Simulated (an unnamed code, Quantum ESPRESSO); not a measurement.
# LiCl (P6_3mc): third-order response

Wanted: vibrational spectra of LiCl (P6_3mc) from linear and non-linear response.

Method: DFT LDA, scalar-relativistic, plane waves, PseudoDojo norm-conserving pseudopotentials, in Quantum ESPRESSO 8.0 development, patched.

## 1. The structure

The structure is hexagonal, space group P6_3mc (No. 186). The conventional cell has a = 3.925 Å, b = 3.925 Å, c = 6.357 Å, α = 90.00°, β = 90.00°, γ = 120.00°. Li has 4 Cl at 2.40 Å nearest. Nearest to Cl lie 4 Li at 2.40 Å. Farther neighbours and most contacts between anions are not listed.

Structure file:

```cif
data_structure
_symmetry_space_group_name_H-M 'P 1'
_symmetry_Int_Tables_number 1
_cell_length_a 3.9249
_cell_length_b 3.9249
_cell_length_c 6.3572
_cell_angle_alpha 90.000
_cell_angle_beta 90.000
_cell_angle_gamma 120.000
_cell_volume 84.81
loop_
_atom_site_label
_atom_site_type_symbol
_atom_site_fract_x
_atom_site_fract_y
_atom_site_fract_z
_atom_site_occupancy
Li1 Li 0.66667 0.33333 0.87602 1
Li2 Li 0.33333 0.66667 0.37602 1
Cl3 Cl 0.66667 0.33333 0.49898 1
Cl4 Cl 0.33333 0.66667 0.99898 1
```

## 2. A probe with smearing

Before anything dear is run, a loose run with smearing shows whether this is a metal and how far the cell is from rest.

Input file probe.in:

```
&CONTROL
  calculation = 'scf'
  prefix      = 'x'
  outdir      = './tmp'
  pseudo_dir  = './pseudo'
  tprnfor     = .true.
  tstress     = .true.
  verbosity   = 'high'
/
&SYSTEM
  ibrav       = 4
  celldm(1)   = 7.41695245
  celldm(3)   = 1.61970746
  nat         = 4
  ntyp        = 2
  ecutwfc     = 66.0
  occupations = 'smearing'
  smearing    = 'gaussian'
  degauss     = 0.01
/
&ELECTRONS
  conv_thr         = 1.0d-07
  mixing_beta      = 0.7
  electron_maxstep = 100
/
ATOMIC_SPECIES
 Li      6.9400  Li.upf
 Cl     35.4500  Cl.upf
ATOMIC_POSITIONS crystal
 Li     0.666666670   0.333333330   0.876017000
 Li     0.333333330   0.666666670   0.376017000
 Cl     0.666666670   0.333333330   0.498984000
 Cl     0.333333330   0.666666670   0.998984000
K_POINTS automatic
 6 6 4 0 0 0
```

The run is started by

```bash
> OMP_NUM_THREADS=1 mpirun -n 8 pw.x -nk 8 -in probe.in > probe.out
```

The runs that follow: relaxation; ground state; zone-centre response; zone-centre analysis; sum rules set otherwise: a sum rule for molecules or wires on a crystal; the LO-TO splitting (1 0 0); modes along a direction of q (0 0 1); the LO-TO splitting (1 1 1); the same in the unnamed code; side by side: QE PseudoDojo and the unnamed code, PseudoDojo. Settings of the main run: cutoff 66 Ry, 6×6×4 k-mesh, fixed occupations, response threshold 1.00e-18, field response on, Raman on, q point (0, 0, 0).

What does the calculation give for the largest difference from the unnamed code, PseudoDojo?

The largest Raman activity of LiCl (P6_3mc) lies at 341 cm⁻¹ and the strongest infrared line at 364 cm⁻¹ (transverse modes). At the LDA level the optical modes of LiCl (P6_3mc) at the zone centre (no LO-TO term) run from 70 to 393 cm⁻¹. Along the directions run, the highest mode that the macroscopic field moves lies at 465 cm⁻¹.

* volume per atom: 18.9 Å³
* gap on the k-mesh: 5.86 eV
* highest optical zone-centre mode (no LO-TO term): 392.6 cm⁻¹
* lowest optical zone-centre mode: 70.2 cm⁻¹
* highest mode moved by the LO-TO term: 464.9 cm⁻¹
* mean high-frequency dielectric constant: 2.63
* largest Born charge in size (third of the trace): 0.995 e
* mean static dielectric constant: 4.39
* imaginary optical modes at the zone centre (no q mesh in this session): none
* largest difference from the unnamed code, PseudoDojo: 0.04 cm⁻¹

Lattice motion raises the mean dielectric constant from 2.634 to 4.393. The Born charge of Cl is -0.9945 e against a formal charge of -1, close to the ionic value. Of the 9 optical modes, 4 are Raman active alone, 2 are silent and 3 are both infrared and Raman active. QE PseudoDojo and the unnamed code, PseudoDojo agree to 0.04 cm⁻¹ (0.01 % of the highest mode compared) on all solved modes but the acoustic ones at Γ, without the LO-TO term. These are harmonic frequencies at zero temperature: anharmonic shifts and linewidths and thermal expansion are left out. The relaxation ran at 66 Ry, under the 74 Ry recommended for these files; the stress of so short a basis can leave the cell about one per cent too small. The unnamed code warns that the cutoff lies 11 % under the one recommended for these files; agreement at one cutoff is not convergence. The build is a development version in which the Raman tensors of release 7.5 are mended; dynmat.x leaves out the electro-optic term of LO lines. The structure comes from a database and need not be the phase that is stable at ambient conditions.

Measured cost (LDA, LiCl, 4 atoms, k-mesh 6×6×4), on shared hosts:

| program | run | cutoff | hardware | runs | wall time |
| --- | --- | --- | --- | --- | --- |
| unnamed code | DFPT phonons and Raman tensors | 898 eV | 8 threads of Arm Neoverse V2 | 1 | 47 s |

Each time is that of one step. Some steps read the files of earlier runs, which need not all be listed here.

[Host names and launcher messages were left out of these logs when they were recorded.]

[Logs are printed without paths, hosts, clocks, repeated set-up lines and the standing remarks that a program may print on its own settings, such as how far it seeks lower states.]

[Hosts, paths, dates, database ids (printed as entryN), source tags and the programs' standing remarks are cut or masked in the printed files.]
